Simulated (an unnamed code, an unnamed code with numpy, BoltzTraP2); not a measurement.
# BN: deformation potentials from strained cells

Wanted: volume and shear deformation potentials of BN, with elastic constants from the same runs.

Calculated with the unnamed code; DFT PBEsol, scalar-relativistic, plane waves, PAW.

Report form: the programs' logs are mostly left out.

The database entry behind the starting cell differs from later determinations by our own check (about 0.3 % short, minor phase), so it need not match the best structure at ambient conditions.

## (1) The starting structure

Symmetry: P6_3/mmc, No. 194, hexagonal system. The conventional cell has a = 2.498 Å, b = 2.498 Å, c = 6.636 Å, α = 90.00°, β = 90.00°, γ = 120.00°. B has 3 N at 1.44 Å nearest. N has 3 B at 1.44 Å nearest. Farther neighbours and most contacts between anions are not listed.

## (2) The cell as tabulated

The cell keeps its given size, so that the results do not carry the functional's error in volume. Symmetry or small forces leave the ions in place.

input.yaml reads:

```yaml
crystal:
  lattice:
    - [2.49824, 0.0, 0.0]
    - [-1.24912, 2.163539, 0.0]
    - [0.0, 0.0, 6.6357]
  atoms:
    - { symbol: B, position: [0.333333, 0.666667, 0.25] }
    - { symbol: B, position: [0.666667, 0.333333, 0.75] }
    - { symbol: "N", position: [0.333333, 0.666667, 0.75] }
    - { symbol: "N", position: [0.666667, 0.333333, 0.25] }
kpoints:
  mp_grid: { grid: [12, 12, 4] }
hamiltonian:
  xc: pbesol
scf:
  occupations: { method: gaussian, width: 0.02 }
output:
  forces: true
  stress: true
  eigenvalues: true
  populations: true
  write_density: true
  write_potential: true
  elf: true
  volumetric_format: npy
```

Run with:

```console
$ dft run input.yaml --threads 4 --pin off --max-ram 9216MiB --backend cpu --events-out ev --progress --plain --runs-dir out
```

Wall time 0.84 s (4 threads of Intel Xeon Platinum 8259CL at 2.50GHz (Skylake/Cascade Lake), shared host); peak memory 0.38 GiB.

Numbers from this step:

```yaml
free_energy: -1067.5519 eV
pressure: 2.149 GPa
energy_per_atom: -266.8880 eV
volume_per_atom: 8.967 Å³
vbm_k: 0.3333, 0.3333, -0.5
cbm_k: 0, -0.5, 0
gap_on_the_ground_state_mesh: 4.190 eV
direct_gap_on_the_ground_state_mesh: 4.603 eV
```

At this level the gap is 4.19 eV on the k-mesh of the self-consistent run, which can miss the band edges.

## (3) Effective masses

The curvature is taken from levels at small steps around each extremum, in 13 directions and at two step lengths.

input.yaml reads:

```yaml
crystal:
  lattice:
    - [2.4982398241, 0.0, 0.0]
    - [-1.249119912, 2.1635391524, 0.0]
    - [0.0, 0.0, 6.6357]
  atoms:
    - { symbol: B, position: [0.3333333333, 0.6666666667, 0.25] }
    - { symbol: B, position: [0.6666666667, 0.3333333333, 0.75] }
    - { symbol: "N", position: [0.3333333333, 0.6666666667, 0.75] }
    - { symbol: "N", position: [0.6666666667, 0.3333333333, 0.25] }
kpoints:
  mp_grid: { grid: [12, 12, 4] }
hamiltonian:
  xc: pbesol
scf:
  occupations: { method: gaussian, width: 0.01 }
  n_extra_bands: 10
output:
  eigenvalues: true
  eigenstates:
    kpoints:
      - [0.0, -0.5, 0.0]
      - [0.003180858, -0.501590429, 0.0]
      - [0.0, -0.497245296, 0.0]
      - [0.0, -0.5, 0.008448836]
      - [0.002249206, -0.499176733, 0.0]
      - [0.002249206, -0.503072473, 0.0]
      - [0.002249206, -0.501124603, 0.005974229]
      - [0.002249206, -0.501124603, -0.005974229]
      [... 257 more points cut here ...]
checkpoint:
  read: start.run
  write: ck
  compress: false
  write_wavefunctions: false
  write_every: 100000
```

Wall time 2.4 s (4 threads); peak memory 0.39 GiB.

This step gave:

```yaml
gap: 4.141 eV
least_direct_gap_at_the_extrema: 4.603 eV
```

Principal masses from central differences at 0.008 and 0.03 1/Å; none where several bands meet, where no mass tensor could be fitted or where the gap at the point is too small for a parabola. Band extrema:

```csv
band,point,k1,k2,k3,valleys in the zone,degeneracy,E - E_VBM (eV),direct gap there (eV),m1 (m_e),m2 (m_e),m3 (m_e),DOS mass of one valley (m_e),conductivity mass (m_e),non-parabolicity (1/eV)
conduction,M,0,-0.5,0,3,1,4.141,4.626,0.257,2.22,2.93,1.19,0.64,-
conduction,H,0.3333,0.3333,-0.5,2,2,4.554,4.603,-,-,-,-,-,-
conduction,Γ,0,0,0,1,1,5.013,6.321,0.279,0.858,0.858,0.59,0.507,-
valence,Γ-K 0.91,0.3045,0.3045,0,6,1,0,4.715,0.534,2.77,5.75,2.04,1.25,-
valence,H,0.3333,0.3333,-0.5,2,2,-0.0492,4.603,-,-,-,-,-,-
```

The refined gap is 4.141 eV, 49 meV under the value on the ground-state mesh, which misses an extremum.

## (4) Strained cell: uniform, +0.5 %

Uniform scaling of the cell gives the volume potentials and the stiffness against it.

The cell differs from the one that the last finished run ended in (a 2.498 → 2.511 Å, b 2.498 → 2.511 Å, c 6.636 → 6.669 Å).

input.yaml reads:

```yaml
crystal:
  lattice:
    - [2.5107310232, 0.0, 0.0]
    - [-1.2553655116, 2.1743568481, 0.0]
    - [0.0, 0.0, 6.6688785]
  atoms:
    - { symbol: B, position: [0.3333333333, 0.6666666667, 0.25] }
    - { symbol: B, position: [0.6666666667, 0.3333333333, 0.75] }
    - { symbol: "N", position: [0.3333333333, 0.6666666667, 0.75] }
    - { symbol: "N", position: [0.6666666667, 0.3333333333, 0.25] }
kpoints:
  mp_grid: { grid: [9, 9, 4] }
hamiltonian:
  xc: pbesol
scf:
  occupations: { method: gaussian, width: 0.01 }
  n_extra_bands: 8
output:
  forces: true
  stress: true
  eigenvalues: true
  eigenstates:
    kpoints:
      - [0.5, 0.5, 0.0]
      - [0.0, 0.5, 0.0]
      - [0.5, 0.0, 0.0]
      - [0.333333333, 0.333333333, 0.5]
      - [0.390990447, 0.304504776, 0.0]
      - [-0.304504776, -0.304504776, 0.0]
      - [-0.304504776, -0.390990447, 0.0]
  write_potential: true
  volumetric_format: npy
```

Run time: 0.95 s. Hardware: 4 threads; peak memory 0.36 GiB; 2.8 s of CPU time.

From the run's Fermi level; bands 1 to 8 are filled. Levels at the listed points:

```csv
k1,k2,k3,band 6 (eV),band 7 (eV),band 8 (eV),band 9 (eV),band 10 (eV),band 11 (eV)
0.5,0.5,0,-6.209,-3.593,-2.579,2.026,3.416,7.229
0,0.5,0,-6.209,-3.593,-2.579,2.026,3.416,7.229
0.5,0,0,-6.209,-3.593,-2.579,2.026,3.416,7.229
0.3333,0.3333,0.5,-9.264,-2.148,-2.148,2.419,2.419,9.584
0.391,0.3045,0,-8.991,-2.61,-2.101,2.577,2.89,8.588
-0.3045,-0.3045,0,-8.991,-2.61,-2.101,2.577,2.89,8.588
-0.3045,-0.391,0,-8.991,-2.61,-2.101,2.577,2.89,8.588
```

The pressure is -1.49 GPa.

The run ends at a pressure of -1.49 GPa.

## (5) Strained cell: uniform, -0.5 %

The opposite sign, so that central differences cancel the even orders.

The cell differs from the one that the last finished run ended in (a 2.511 → 2.486 Å, b 2.511 → 2.486 Å, c 6.669 → 6.603 Å).

Changes to input.yaml since step 4:

```diff
@@ -2,5 +2,5 @@
   lattice:
-    - [2.5107310232, 0.0, 0.0]
-    - [-1.2553655116, 2.1743568481, 0.0]
-    - [0.0, 0.0, 6.6688785]
+    - [2.4857486249, 0.0, 0.0]
+    - [-1.2428743125, 2.1527214566, 0.0]
+    - [0.0, 0.0, 6.6025215]
   atoms:
```

It took 0.83 s on 4 threads; peak memory 0.34 GiB; 2.3 s of CPU time.

From the run's Fermi level; bands 1 to 8 are filled. Levels at the listed points:

```csv
k1,k2,k3,band 6 (eV),band 7 (eV),band 8 (eV),band 9 (eV),band 10 (eV),band 11 (eV)
0.5,0.5,0,-6.272,-3.667,-2.609,2.037,3.501,7.486
0,0.5,0,-6.272,-3.667,-2.609,2.037,3.501,7.486
0.5,0,0,-6.272,-3.667,-2.609,2.037,3.501,7.486
0.3333,0.3333,0.5,-9.317,-2.168,-2.168,2.47,2.47,9.654
0.391,0.3045,0,-9.062,-2.652,-2.118,2.635,2.969,8.627
-0.3045,-0.3045,0,-9.062,-2.652,-2.118,2.635,2.969,8.627
-0.3045,-0.391,0,-9.062,-2.652,-2.118,2.635,2.969,8.627
```

The pressure is 6.01 GPa.

The run ends at a pressure of 6.01 GPa.

## (6) Strained cell: along x, +0.5 %

A stretch along x gives the potentials and stresses for that axis.

The cell differs from the one that the last finished run ended in (a 2.486 → 2.511 Å, b 2.486 → 2.501 Å, c 6.603 → 6.636 Å).

Changes to input.yaml since step 5:

```diff
@@ -2,5 +2,5 @@
   lattice:
-    - [2.4857486249, 0.0, 0.0]
-    - [-1.2428743125, 2.1527214566, 0.0]
-    - [0.0, 0.0, 6.6025215]
+    - [2.5107310232, 0.0, 0.0]
+    - [-1.2553655116, 2.1635391524, 0.0]
+    - [0.0, 0.0, 6.6357]
   atoms:
@@ -32 +32,5 @@
   volumetric_format: npy
+relax:
+  adjacent_minimum: "off"
+  f_tol: 0.002
+  max_steps: 30
```

Wall time 3.6 s (4 threads); peak memory 0.41 GiB.

No atom moved by 0.005 Å in the relaxation.

From the run's Fermi level; bands 1 to 8 are filled. Levels at the listed points:

```csv
k1,k2,k3,band 6 (eV),band 7 (eV),band 8 (eV),band 9 (eV),band 10 (eV),band 11 (eV)
0.5,0.5,0,-6.19,-3.626,-2.59,2.022,3.442,7.336
0,0.5,0,-6.277,-3.59,-2.55,2.045,3.476,7.227
0.5,0,0,-6.19,-3.626,-2.59,2.022,3.442,7.336
0.3333,0.3333,0.5,-9.272,-2.149,-2.149,2.436,2.436,9.604
0.391,0.3045,0,-8.996,-2.633,-2.104,2.601,2.922,8.598
-0.3045,-0.3045,0,-9.007,-2.614,-2.097,2.596,2.921,8.591
-0.3045,-0.391,0,-9.007,-2.614,-2.097,2.596,2.921,8.591
```

## (7) Strained cell: along x, -0.5 %

The cell differs from the one that the last finished run ended in (a 2.511 → 2.486 Å, b 2.501 → 2.495 Å, γ 120.1 → 119.9°).

Changes to input.yaml since step 6:

```diff
@@ -2,4 +2,4 @@
   lattice:
-    - [2.5107310232, 0.0, 0.0]
-    - [-1.2553655116, 2.1635391524, 0.0]
+    - [2.4857486249, 0.0, 0.0]
+    - [-1.2428743125, 2.1635391524, 0.0]
     - [0.0, 0.0, 6.6357]
```

It took 3.5 s on 4 threads; peak memory 0.37 GiB; 11 s of CPU time.

No atom moved by 0.005 Å in the relaxation.

From the run's Fermi level; bands 1 to 8 are filled. Levels at the listed points:

```csv
k1,k2,k3,band 6 (eV),band 7 (eV),band 8 (eV),band 9 (eV),band 10 (eV),band 11 (eV)
0.5,0.5,0,-6.282,-3.622,-2.589,2.052,3.486,7.388
0,0.5,0,-6.192,-3.659,-2.63,2.026,3.449,7.495
0.5,0,0,-6.282,-3.622,-2.589,2.052,3.486,7.388
0.3333,0.3333,0.5,-9.299,-2.159,-2.159,2.463,2.463,9.644
0.391,0.3045,0,-9.047,-2.618,-2.105,2.621,2.947,8.626
-0.3045,-0.3045,0,-9.036,-2.637,-2.113,2.626,2.947,8.633
-0.3045,-0.391,0,-9.036,-2.637,-2.113,2.626,2.947,8.633
```

## (8) Strained cell: along z, +0.5 %

A stretch along z gives the potentials and stresses for that axis.

The cell differs from the one that the last finished run ended in (a 2.486 → 2.498 Å, c 6.636 → 6.669 Å; other edges change by under 0.2 %).

Changes to input.yaml since step 7:

```diff
@@ -2,5 +2,5 @@
   lattice:
-    - [2.4857486249, 0.0, 0.0]
-    - [-1.2428743125, 2.1635391524, 0.0]
-    - [0.0, 0.0, 6.6357]
+    - [2.4982398241, 0.0, 0.0]
+    - [-1.249119912, 2.1635391524, 0.0]
+    - [0.0, 0.0, 6.6688785]
   atoms:
@@ -32,5 +32 @@
   volumetric_format: npy
-relax:
-  adjacent_minimum: "off"
-  f_tol: 0.002
-  max_steps: 30
```

Wall time 0.79 s (4 threads); peak memory 0.36 GiB.

From the run's Fermi level; bands 1 to 8 are filled. Levels at the listed points:

```csv
k1,k2,k3,band 6 (eV),band 7 (eV),band 8 (eV),band 9 (eV),band 10 (eV),band 11 (eV)
0.5,0.5,0,-6.246,-3.617,-2.609,2.036,3.433,7.35
0,0.5,0,-6.246,-3.617,-2.609,2.036,3.433,7.35
0.5,0,0,-6.246,-3.617,-2.609,2.036,3.433,7.35
0.3333,0.3333,0.5,-9.294,-2.162,-2.162,2.443,2.443,9.62
0.391,0.3045,0,-9.031,-2.623,-2.115,2.6,2.913,8.621
-0.3045,-0.3045,0,-9.031,-2.623,-2.115,2.6,2.913,8.621
-0.3045,-0.391,0,-9.031,-2.623,-2.115,2.6,2.913,8.621
```

The run ends at a pressure of 2.10 GPa.

## (9) Strained cell: along z, -0.5 %

The cell differs from the one that the last finished run ended in (c 6.669 → 6.603 Å).

Changes to input.yaml since step 8:

```diff
@@ -4,3 +4,3 @@
     - [-1.249119912, 2.1635391524, 0.0]
-    - [0.0, 0.0, 6.6688785]
+    - [0.0, 0.0, 6.6025215]
   atoms:
```

The job ended after 0.97 s (4 threads; peak memory 0.35 GiB; 2.6 s of CPU time).

From the run's Fermi level; bands 1 to 8 are filled. Levels at the listed points:

```csv
k1,k2,k3,band 6 (eV),band 7 (eV),band 8 (eV),band 9 (eV),band 10 (eV),band 11 (eV)
0.5,0.5,0,-6.235,-3.643,-2.579,2.027,3.484,7.365
0,0.5,0,-6.235,-3.643,-2.579,2.027,3.484,7.365
0.5,0,0,-6.235,-3.643,-2.579,2.027,3.484,7.365
0.3333,0.3333,0.5,-9.288,-2.155,-2.155,2.446,2.446,9.618
0.391,0.3045,0,-9.023,-2.639,-2.104,2.612,2.946,8.593
-0.3045,-0.3045,0,-9.023,-2.639,-2.104,2.612,2.946,8.593
-0.3045,-0.391,0,-9.023,-2.639,-2.104,2.612,2.946,8.593
```

The run ends at a pressure of 2.21 GPa.

## (10) Deformation potentials

Levels of different cells share no zero. Differences between bands need none; single edges are taken against the potential at the nuclei.

This step: DFT PBEsol, scalar-relativistic, plane waves, PAW (unnamed code with numpy post-processing).

This step gave:

```
modulus for uniform scaling (Voigt)     : 249.8 GPa
conduction volume potential             : 2.53 eV, from the electrostatic potential at the nuclei
valence volume potential                : 3.475 eV, from the electrostatic potential at the nuclei
longitudinal constants                  : 889.2, 889.2, 22.5 GPa, along x, y and z of the run's Cartesian frame, ions relaxed
effective acoustic potentials           : 2.9, 3.82 eV, electrons and holes, as the scattering model takes them: the volume part, with a shear part where a uniaxial potential or b and d were obtained; below cubic symmetry the r.m.s. over the strain directions that were run, each counted once
bulk modulus                            : 21.8 GPa
volume deformation potential of the gap : -0.945 eV, dE_gap/dlnV
```

Central differences at +-0.005; hydro per unit volume strain; mean over a degenerate set; potential at the nuclei: smooth potential under a Gaussian of 0.2 Å, mean over atoms; neither reference gives absolute potentials. Deformation, by row:

```csv
strain,band,point,kx (Å⁻¹),ky (Å⁻¹),kz (Å⁻¹),"dE/d(strain), from the electrostatic potential at the nuclei (eV)",the same from the deepest semicore band (eV),lowest branch less the mean (eV),highest branch less the mean (eV)
hydro,conduction,M,-1.258,0.726,0,2.53,-,-,-
hydro,conduction,H,-1.677,0,-0.473,1.197,-,0,0
hydro,valence,Γ-K 0.91,-1.532,0,0,3.475,-,-,-
xx,conduction,M,-1.258,0.726,0,1.288,-,-,-
xx,conduction,M,0,-1.452,0,6.156,-,-,-
xx,conduction,H,-1.677,0,-0.473,1.51,-,0,0
xx,valence,Γ-K 0.91,-1.532,0,0,4.377,-,-,-
xx,valence,Γ-K 0.91,-0.766,-1.326,0,5.845,-,-,-
zz,conduction,M,-1.258,0.726,0,1.75,-,-,-
zz,conduction,H,-1.677,0,-0.473,0.562,-,0,0
zz,valence,Γ-K 0.91,-1.532,0,0,-0.298,-,-,-
```

One per cent more volume, by uniform scaling, moves the gap of 4.14 eV by -9 meV.

## (11) Results

```
modulus for uniform scaling (Voigt)     : 249.8 GPa
conduction volume potential             : 2.53 eV, from the electrostatic potential at the nuclei
valence volume potential                : 3.475 eV, from the electrostatic potential at the nuclei
longitudinal constants                  : 889.2, 889.2, 22.5 GPa, along x, y and z of the run's Cartesian frame, ions relaxed
effective acoustic potentials           : 2.9, 3.82 eV, electrons and holes, as the scattering model takes them: the volume part, with a shear part where a uniaxial potential or b and d were obtained; below cubic symmetry the r.m.s. over the strain directions that were run, each counted once
bulk modulus                            : 21.8 GPa
volume deformation potential of the gap : -0.945 eV, dE_gap/dlnV
```

The gap changes by -0.94 eV per unit of uniform volume strain; no pressure coefficient is given, since the simple scheme used here fails for monoclinic and triclinic cells, for very soft cells and where levels near the edge can cross. Uniform shrinking of the cell opens the gap. Differences between bands need no reference. Shifts of a single edge depend on the reference, and the one used here is not absolute. The cell is held at the given size, where this functional leaves a pressure of 2.1 GPa; gaps, masses and elastic constants belong to that cell. Heavy hole masses rest on level differences of a few meV, which the changing plane-wave count disturbs at this cutoff; they can be off by a quarter.

[Launcher and loader lines and one remark on files are left out of these logs.]

[Logs are printed without paths, hosts, clocks, repeated set-up lines and the standing remarks that a program may print on its own settings, such as how far it seeks lower states.]

[Hosts, paths, dates, database ids (printed as entryN), source tags and the programs' standing remarks are cut or masked in the printed files.]
